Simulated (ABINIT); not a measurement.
# Beyond one shot: BN (Qingsongite), part 2 of 4

Aim: iterate the self-energy on BN (Qingsongite) and follow the gap from cycle to cycle.

ABINIT 10.8.3; PBE and many-body steps on it, plane waves. Known limits of the many-body steps: not at the basis limit; coarse k mesh.

So far. Step 4 (G0W0): The gap on the mesh goes from 4.53 eV to 5.95 eV, a correction of +1.42 eV. Step 5 (QSGW, cycle 1): Against G0W0 in ABINIT (6×6×6 mesh, 58 bands, screening to 217.7 eV, Godby-Needs plasmon pole), the gap moves by +0.267 eV.

## Step 6: Screening, 6×6×6 mesh, 58 bands, screening to 217.7 eV

This step: RPA screening on PBE, plane waves, norm-conserving pseudopotentials.

Contents of run.abi:

```
acell 3*1.0 Angstrom
rprim 
  -0.000000000000 1.807500000000 1.807500000000
  1.807500000000 0.000000000000 1.807500000000
  1.807500000000 1.807500000000 -0.000000000000
ntypat 2
znucl 5 7
natom 2
typat 1 2
xred 
  0.000000000000 0.000000000000 0.000000000000
  0.250000000000 0.250000000000 0.250000000000
pp_dirpath "pseudos"
pseudos "B.upf, N.upf"
ecut 36
ngkpt 6 6 6
nshiftk 1
shiftk 0 0 0
kptopt 1
chksymbreak 0
istwfk *1
occopt 1
irdwfk 1
optdriver 3
nband 58
ecuteps 8
inclvkb 2
awtr 1
symchi 1
gwcalctyp 28
mbpt_sciss 2.450 eV
nqptdm 1
qptdm 
  0 0 0
indata_prefix "in"
outdata_prefix "out"
tmpdata_prefix "tmp"
```

Run with:

```sh
$ OMP_NUM_THREADS=1 mpirun -n 4 abinit run.abi > log
```

The program printed:

```text
.Version 10.8.3 of ABINIT. v10.8.2 released Aug 2026.

 Symmetries : space group F-4 3 m (#216); Bravais cF (face-center cubic)
[... echo of the input left out ...]
== DATASET  1 ==================================================================
-   mpi_nproc: 4, omp_nthreads: 1 (-1 if OMP is not activated)

--- !DatasetInfo
iteration_state: {dtset: 1, }
dimensions: {natom: 2, nkpt: 16, mband: 58, nsppol: 1, nspinor: 1, nspden: 1, mpw: 869, }
cutoff_energies: {ecut:  36.0, pawecutdg:  -1.0, }
electrons: {nelect:   8.00000000E+00, charge:   0.00000000E+00, occopt:   1.00000000E+00, tsmear:   1.00000000E-02, }

 SCREENING: Calculation of the susceptibility and dielectric matrices

 Based on a program developped by R.W. Godby, V. Olevano, G. Onida, and L. Reining.
 Incorporated in ABINIT by V. Olevano, G.-M. Rignanese, and M. Torrent.
.Using double precision arithmetic ; gwpc =  8

[... cell and pseudopotentials left out ...]
--------------------------------------------------------------------------------

 ==== K-mesh for the wavefunctions ====
 Number of points in the irreducible wedge :    16
[... list of points left out ...]
 Together with 24 symmetry operations and time-reversal symmetry
 yields   216 points in the full Brillouin Zone.

 ==== Q-mesh for the screening function ====
 Number of points in the irreducible wedge :    16
[... list of points left out ...]
 Together with 24 symmetry operations and time-reversal symmetry
 yields   216 points in the full Brillouin Zone.

 setmesh: FFT mesh size selected  =    20x   20x   20
          total number of points  =         8000

 vcoul_init : cutoff-mode = AUXILIARY_FUNCTION
 q-points for optical limit:   1
     1)      0.000010    0.000020    0.000030

 Dielectric matrix will be calculated only for some
 selected q points provided by the user through the input variables
 nqptdm and qptdm

- screening: taking advantage of time-reversal symmetry
- Maximum band index for partially occupied states nbvw = 4
- Remaining bands to be divided among processors   nbcw = 54
- Number of bands treated by each node ~13

 rdqps: reading QP wavefunctions of the previous step
        looking for file in_QPS
 file not found, 1st iteration initialized with KS eigenelements

 screening : performing a first self-consistency
 update of the energies in W by a scissor operator
 applying a scissor operator of [eV] :   2.450

 Number of electrons calculated from density =    8.0000; Expected =    8.0000
 average of density, n =  0.100376
 r_s =    1.3348
 omega_plasma =   30.5612 [eV]

 calculating chi0 at frequencies [eV] :
  1    0.000000E+00    0.000000E+00
  2    0.000000E+00    3.056116E+01

--------------------------------------------------------------------------------
  q-point number  1        q = ( 0.000000, 0.000000, 0.000000) [r.l.u.]
--------------------------------------------------------------------------------
[... chi0 elements left out ...]
 For q-point:  0.000010 0.000020 0.000030
  dielectric constant =   3.8804
  dielectric constant without local fields =   4.1408

  Average fulfillment of the sum rule on Im[epsilon] for q-point    1 :     89.10  [%]
[... wings left out ...]
== END DATASET(S) ==============================================================
================================================================================

 -outvars: echo values of variables after computation  --------
           etotal      0.0000000000E+00
            nband          58
             nkpt          16
          spgroup         216
 [... the other variables as echoed above ...]

 Calculation completed.
```

Run time: 1.6 s. Hardware: 4 MPI ranks of Intel Xeon 6975P-C (Granite Rapids), shared host; peak memory 0.11 GiB; 5.7 s of CPU time.

This step gave:

| Quantity | Value |
| --- | --- |
| ε∞ with local fields, on this mesh, along the program's q direction | 3.880 |
| the same without local fields | 4.141 |
| plasma frequency | 30.56 eV |
| plane waves in the screening matrix | 65 |

This screening uses the functional's bands under a rigid shift, the mean opening of the cycle before.

## Step 7: Screening, 6×6×6 mesh, 58 bands, screening to 217.7 eV

This step: RPA screening on PBE from quasiparticle energies and orbitals, plane waves, norm-conserving pseudopotentials.

run.abi: that of step 6 with these lines changed.

```diff
@@ -29,7 +29,21 @@
 symchi 1
+irdqps 1
 gwcalctyp 28
-mbpt_sciss 2.450 eV
-nqptdm 1
+nqptdm 15
 qptdm 
-  0 0 0
+  0.1666666667 0.0000000000 0.0000000000
+  0.3333333333 0.0000000000 0.0000000000
+  0.5000000000 0.0000000000 0.0000000000
+  0.1666666667 0.1666666667 0.0000000000
+  0.3333333333 0.1666666667 0.0000000000
+  0.5000000000 0.1666666667 0.0000000000
+  -0.3333333333 0.1666666667 0.0000000000
+  -0.1666666667 0.1666666667 0.0000000000
+  0.3333333333 0.3333333333 0.0000000000
+  0.5000000000 0.3333333333 0.0000000000
+  -0.3333333333 0.3333333333 0.0000000000
+  0.5000000000 0.5000000000 0.0000000000
+  0.5000000000 0.3333333333 0.1666666667
+  -0.3333333333 0.3333333333 0.1666666667
+  -0.3333333333 0.5000000000 0.1666666667
 indata_prefix "in"
```

Contents of mrgscr.stdin:

```
2
merged
q0_SCR
out_SCR
1
```

Run with:

```sh
$ OMP_NUM_THREADS=1 mpirun -n 4 abinit run.abi > log; mrgscr < mrgscr.stdin
```

The program printed:

```text
.Version 10.8.3 of ABINIT. v10.8.2 released Aug 2026.

 Symmetries : space group F-4 3 m (#216); Bravais cF (face-center cubic)
[... echo of the input left out ...]
== DATASET  1 ==================================================================
-   mpi_nproc: 4, omp_nthreads: 1 (-1 if OMP is not activated)

--- !DatasetInfo
iteration_state: {dtset: 1, }
dimensions: {natom: 2, nkpt: 16, mband: 58, nsppol: 1, nspinor: 1, nspden: 1, mpw: 869, }
cutoff_energies: {ecut:  36.0, pawecutdg:  -1.0, }
[...]
q-point number  1        q = ( 0.166667, 0.000000, 0.000000) [r.l.u.]
--------------------------------------------------------------------------------
[... chi0 elements left out ...]
  Average fulfillment of the sum rule on Im[epsilon] for q-point    2 :    110.55  [%]

--------------------------------------------------------------------------------
  q-point number  2        q = ( 0.333333, 0.000000, 0.000000) [r.l.u.]
--------------------------------------------------------------------------------
[... chi0 elements left out ...]
  Average fulfillment of the sum rule on Im[epsilon] for q-point    3 :    102.02  [%]

 [... 13 further q-points ...]
```

It took 5.6 s on 4 MPI ranks; peak memory 0.44 GiB.

Numbers from this step:

| Property | Result |
| --- | --- |
| plasma frequency | 30.56 eV |
| plane waves in the screening matrix | 65 |

This screening reads the quasiparticle levels of the cycle before.

## Step 8: QSGW, cycle 2

The corrected levels of the last cycle go back in.

This step: QSGW on PBE, plane waves, norm-conserving pseudopotentials.

run.abi: that of step 7 with these lines changed.

```diff
@@ -23,12 +23,10 @@
 irdwfk 1
-optdriver 3
+optdriver 4
 nband 58
-ecuteps 8
-inclvkb 2
-awtr 1
-symchi 1
-irdqps 1
 gwcalctyp 28
-nqptdm 15
-qptdm 
+ecutsigx 36
+symsigma 0
+nkptgw 16
+kptgw 
+  0.0000000000 0.0000000000 0.0000000000
   0.1666666667 0.0000000000 0.0000000000
@@ -48,2 +46,24 @@
   -0.3333333333 0.5000000000 0.1666666667
+bdgw 
+  1 14
+  1 14
+  1 14
+  1 14
+  1 14
+  1 14
+  1 14
+  1 14
+  1 14
+  1 14
+  1 14
+  1 14
+  1 14
+  1 14
+  1 14
+  1 14
+ecuteps 8
+irdscr 1
+ppmodel 1
+irdqps 1
+rhoqpmix 0.3
 indata_prefix "in"
```

Run with:

```sh
$ OMP_NUM_THREADS=1 mpirun -n 4 abinit run.abi > log
```

The program printed:

```text
.Version 10.8.3 of ABINIT. v10.8.2 released Aug 2026.

 Symmetries : space group F-4 3 m (#216); Bravais cF (face-center cubic)
[... echo of the input left out ...]
== DATASET  1 ==================================================================
-   mpi_nproc: 4, omp_nthreads: 1 (-1 if OMP is not activated)

--- !DatasetInfo
iteration_state: {dtset: 1, }
dimensions: {natom: 2, nkpt: 16, mband: 58, nsppol: 1, nspinor: 1, nspden: 1, mpw: 869, }
cutoff_energies: {ecut:  36.0, pawecutdg:  -1.0, }
[...]
.  kptgw no:  3; Maximum DeltaE = (   2.419  -0.009) for band index: 13
[...]
.  kptgw no: 15; Maximum DeltaE = (   3.783   0.012) for band index: 13
.  kptgw no: 16; Maximum DeltaE = (   4.136  -0.005) for band index: 13

== END DATASET(S) ==============================================================
================================================================================

 -outvars: echo values of variables after computation  --------
           etotal      0.0000000000E+00
            nband          58
             nkpt          16
          spgroup         216
 [... the other variables as echoed above ...]

 Calculation completed.
```

The job ended after 62 s (4 MPI ranks; peak memory 0.67 GiB; 4.1 min of CPU time).

Numbers from this step:

- quasiparticle gap on the mesh: 6.411 eV
- gap of the density functional on the mesh: 4.535 eV
- k of the valence top: 0, 0, 0
- k of the conduction bottom: 0.5, 0.5, 0
- least direct quasiparticle gap on the computed points: 11.48 eV

Against the cycle before, the gap moves by +0.192 eV.

## Step 9: Screening, 6×6×6 mesh, 58 bands, screening to 217.7 eV

This step: RPA screening on PBE, plane waves, norm-conserving pseudopotentials.

Contents of run.abi:

```
acell 3*1.0 Angstrom
rprim 
  -0.000000000000 1.807500000000 1.807500000000
  1.807500000000 0.000000000000 1.807500000000
  1.807500000000 1.807500000000 -0.000000000000
ntypat 2
znucl 5 7
natom 2
typat 1 2
xred 
  0.000000000000 0.000000000000 0.000000000000
  0.250000000000 0.250000000000 0.250000000000
pp_dirpath "pseudos"
pseudos "B.upf, N.upf"
ecut 36
ngkpt 6 6 6
nshiftk 1
shiftk 0 0 0
kptopt 1
chksymbreak 0
istwfk *1
occopt 1
irdwfk 1
optdriver 3
nband 58
ecuteps 8
inclvkb 2
awtr 1
symchi 1
gwcalctyp 28
mbpt_sciss 2.665 eV
nqptdm 1
qptdm 
  0 0 0
indata_prefix "in"
outdata_prefix "out"
tmpdata_prefix "tmp"
```

The program printed:

```text
.Version 10.8.3 of ABINIT. v10.8.2 released Aug 2026.

 Symmetries : space group F-4 3 m (#216); Bravais cF (face-center cubic)
[... echo of the input left out ...]
== DATASET  1 ==================================================================
-   mpi_nproc: 4, omp_nthreads: 1 (-1 if OMP is not activated)

--- !DatasetInfo
iteration_state: {dtset: 1, }
dimensions: {natom: 2, nkpt: 16, mband: 58, nsppol: 1, nspinor: 1, nspden: 1, mpw: 869, }
cutoff_energies: {ecut:  36.0, pawecutdg:  -1.0, }
[...]
[... chi0 elements left out ...]
 For q-point:  0.000010 0.000020 0.000030
  dielectric constant =   3.8429
  dielectric constant without local fields =   4.0975

  Average fulfillment of the sum rule on Im[epsilon] for q-point    1 :     89.43  [%]
[... wings left out ...]
== END DATASET(S) ==============================================================
================================================================================

 -outvars: echo values of variables after computation  --------
           etotal      0.0000000000E+00
            nband          58
             nkpt          16
          spgroup         216
 [... the other variables as echoed above ...]

 Calculation completed.
```

Elapsed: 1.8 s, on 4 MPI ranks; peak memory 0.12 GiB.

This step gave:

* ε∞ with local fields, on this mesh, along the program's q direction: 3.843
* the same without local fields: 4.098
* plasma frequency: 30.56 eV
* plane waves in the screening matrix: 65

This screening uses the functional's bands under a rigid shift, the mean opening of the cycle before.

## Step 10: Screening, 6×6×6 mesh, 58 bands, screening to 217.7 eV

This step: RPA screening on PBE from quasiparticle energies and orbitals, plane waves, norm-conserving pseudopotentials.

run.abi: that of step 9 with these lines changed.

```diff
@@ -29,7 +29,21 @@
 symchi 1
+irdqps 1
 gwcalctyp 28
-mbpt_sciss 2.665 eV
-nqptdm 1
+nqptdm 15
 qptdm 
-  0 0 0
+  0.1666666667 0.0000000000 0.0000000000
+  0.3333333333 0.0000000000 0.0000000000
+  0.5000000000 0.0000000000 0.0000000000
+  0.1666666667 0.1666666667 0.0000000000
+  0.3333333333 0.1666666667 0.0000000000
+  0.5000000000 0.1666666667 0.0000000000
+  -0.3333333333 0.1666666667 0.0000000000
+  -0.1666666667 0.1666666667 0.0000000000
+  0.3333333333 0.3333333333 0.0000000000
+  0.5000000000 0.3333333333 0.0000000000
+  -0.3333333333 0.3333333333 0.0000000000
+  0.5000000000 0.5000000000 0.0000000000
+  0.5000000000 0.3333333333 0.1666666667
+  -0.3333333333 0.3333333333 0.1666666667
+  -0.3333333333 0.5000000000 0.1666666667
 indata_prefix "in"
```

mrgscr.stdin is that of step 7.

Run with:

```sh
$ OMP_NUM_THREADS=1 mpirun -n 4 abinit run.abi > log; mrgscr < mrgscr.stdin
```

The program printed:

```text
.Version 10.8.3 of ABINIT. v10.8.2 released Aug 2026.

 Symmetries : space group F-4 3 m (#216); Bravais cF (face-center cubic)
[... echo of the input left out ...]
== DATASET  1 ==================================================================
-   mpi_nproc: 4, omp_nthreads: 1 (-1 if OMP is not activated)

--- !DatasetInfo
iteration_state: {dtset: 1, }
dimensions: {natom: 2, nkpt: 16, mband: 58, nsppol: 1, nspinor: 1, nspden: 1, mpw: 869, }
cutoff_energies: {ecut:  36.0, pawecutdg:  -1.0, }
[...]
q-point number  1        q = ( 0.166667, 0.000000, 0.000000) [r.l.u.]
--------------------------------------------------------------------------------
[... chi0 elements left out ...]
  Average fulfillment of the sum rule on Im[epsilon] for q-point    2 :    110.52  [%]

--------------------------------------------------------------------------------
  q-point number  2        q = ( 0.333333, 0.000000, 0.000000) [r.l.u.]
--------------------------------------------------------------------------------
[... chi0 elements left out ...]
  Average fulfillment of the sum rule on Im[epsilon] for q-point    3 :    102.84  [%]

 [... 13 further q-points ...]
```

Run time: 5.7 s. Hardware: 4 MPI ranks; peak memory 0.44 GiB.

This step gave:

```yaml
plasma_frequency: 30.56 eV
plane_waves_in_the_screening_matrix: 65
```

This screening reads the quasiparticle levels of the cycle before.

## Step 11: QSGW, cycle 3

This step: QSGW on PBE, plane waves, norm-conserving pseudopotentials.

run.abi: that of step 10 with these lines changed.

```diff
@@ -23,12 +23,10 @@
 irdwfk 1
-optdriver 3
+optdriver 4
 nband 58
-ecuteps 8
-inclvkb 2
-awtr 1
-symchi 1
-irdqps 1
 gwcalctyp 28
-nqptdm 15
-qptdm 
+ecutsigx 36
+symsigma 0
+nkptgw 16
+kptgw 
+  0.0000000000 0.0000000000 0.0000000000
   0.1666666667 0.0000000000 0.0000000000
@@ -48,2 +46,24 @@
   -0.3333333333 0.5000000000 0.1666666667
+bdgw 
+  1 14
+  1 14
+  1 14
+  1 14
+  1 14
+  1 14
+  1 14
+  1 14
+  1 14
+  1 14
+  1 14
+  1 14
+  1 14
+  1 14
+  1 14
+  1 14
+ecuteps 8
+irdscr 1
+ppmodel 1
+irdqps 1
+rhoqpmix 0.3
 indata_prefix "in"
```

Run with:

```sh
$ OMP_NUM_THREADS=1 mpirun -n 4 abinit run.abi > log
```

The program printed:

```text
.Version 10.8.3 of ABINIT. v10.8.2 released Aug 2026.

 Symmetries : space group F-4 3 m (#216); Bravais cF (face-center cubic)
[... echo of the input left out ...]
== DATASET  1 ==================================================================
-   mpi_nproc: 4, omp_nthreads: 1 (-1 if OMP is not activated)

--- !DatasetInfo
iteration_state: {dtset: 1, }
dimensions: {natom: 2, nkpt: 16, mband: 58, nsppol: 1, nspinor: 1, nspden: 1, mpw: 869, }
cutoff_energies: {ecut:  36.0, pawecutdg:  -1.0, }
[...]
.  kptgw no:  3; Maximum DeltaE = (  -0.677  -0.050) for band index: 14
[...]
.  kptgw no: 15; Maximum DeltaE = (  -1.168  -0.061) for band index: 13
.  kptgw no: 16; Maximum DeltaE = (  -1.542  -0.080) for band index: 13

== END DATASET(S) ==============================================================
================================================================================

 -outvars: echo values of variables after computation  --------
           etotal      0.0000000000E+00
            nband          58
             nkpt          16
          spgroup         216
 [... the other variables as echoed above ...]

 Calculation completed.
```

Run time: 60 s. Hardware: 4 MPI ranks; peak memory 0.68 GiB.

Numbers from this step:

```
quasiparticle gap on the mesh                         : 6.581 eV
gap of the density functional on the mesh             : 4.535 eV
k of the valence top                                  : 0, 0, 0
k of the conduction bottom                            : 0.5, 0.5, 0
least direct quasiparticle gap on the computed points : 11.70 eV
```

Against the cycle before, the gap moves by +0.170 eV.

## Step 12: Screening, 6×6×6 mesh, 58 bands, screening to 217.7 eV

This step: RPA screening on PBE, plane waves, norm-conserving pseudopotentials.

Contents of run.abi:

```
acell 3*1.0 Angstrom
rprim 
  -0.000000000000 1.807500000000 1.807500000000
  1.807500000000 0.000000000000 1.807500000000
  1.807500000000 1.807500000000 -0.000000000000
ntypat 2
znucl 5 7
natom 2
typat 1 2
xred 
  0.000000000000 0.000000000000 0.000000000000
  0.250000000000 0.250000000000 0.250000000000
pp_dirpath "pseudos"
pseudos "B.upf, N.upf"
ecut 36
ngkpt 6 6 6
nshiftk 1
shiftk 0 0 0
kptopt 1
chksymbreak 0
istwfk *1
occopt 1
irdwfk 1
optdriver 3
nband 58
ecuteps 8
inclvkb 2
awtr 1
symchi 1
gwcalctyp 28
mbpt_sciss 2.822 eV
nqptdm 1
qptdm 
  0 0 0
indata_prefix "in"
outdata_prefix "out"
tmpdata_prefix "tmp"
```

The program printed:

```text
.Version 10.8.3 of ABINIT. v10.8.2 released Aug 2026.

 Symmetries : space group F-4 3 m (#216); Bravais cF (face-center cubic)
[... echo of the input left out ...]
== DATASET  1 ==================================================================
-   mpi_nproc: 4, omp_nthreads: 1 (-1 if OMP is not activated)

--- !DatasetInfo
iteration_state: {dtset: 1, }
dimensions: {natom: 2, nkpt: 16, mband: 58, nsppol: 1, nspinor: 1, nspden: 1, mpw: 869, }
cutoff_energies: {ecut:  36.0, pawecutdg:  -1.0, }
[...]
[... chi0 elements left out ...]
 For q-point:  0.000010 0.000020 0.000030
  dielectric constant =   3.8161
  dielectric constant without local fields =   4.0667

  Average fulfillment of the sum rule on Im[epsilon] for q-point    1 :     89.68  [%]
[... wings left out ...]
== END DATASET(S) ==============================================================
================================================================================

 -outvars: echo values of variables after computation  --------
           etotal      0.0000000000E+00
            nband          58
             nkpt          16
          spgroup         216
 [... the other variables as echoed above ...]

 Calculation completed.
```

Elapsed: 1.7 s, on 4 MPI ranks; peak memory 0.11 GiB; 5.8 s of CPU time.

Numbers from this step:

* ε∞ with local fields, on this mesh, along the program's q direction: 3.816
* the same without local fields: 4.067
* plasma frequency: 30.56 eV
* plane waves in the screening matrix: 65

This screening uses the functional's bands under a rigid shift, the mean opening of the cycle before.

(Continued in part 3 of 4.)

[Paths, hosts, dates, memory and timing lines, banners, echoed tables and standing remarks are left out of the program output.]

[Logs are printed without paths, hosts, clocks, repeated set-up lines and the standing remarks that a program may print on its own settings, such as how far it seeks lower states.]

[Runs of the session that timed out or met a known fault of the program may be left out.]

[Hosts, paths, dates, database ids (printed as entryN), source tags and the programs' standing remarks are cut or masked in the printed files.]

[G0W0 gaps are taken among the corrected bands and points alone; a level outside them can change the order at an edge.]

[Where the unnamed code stands beside ABINIT at settings called matched, ABINIT's density can come from a denser mesh and the files from another edition; pairs whose starting gaps differed by over 0.03 eV were left out, so agreement reads better than it is.]
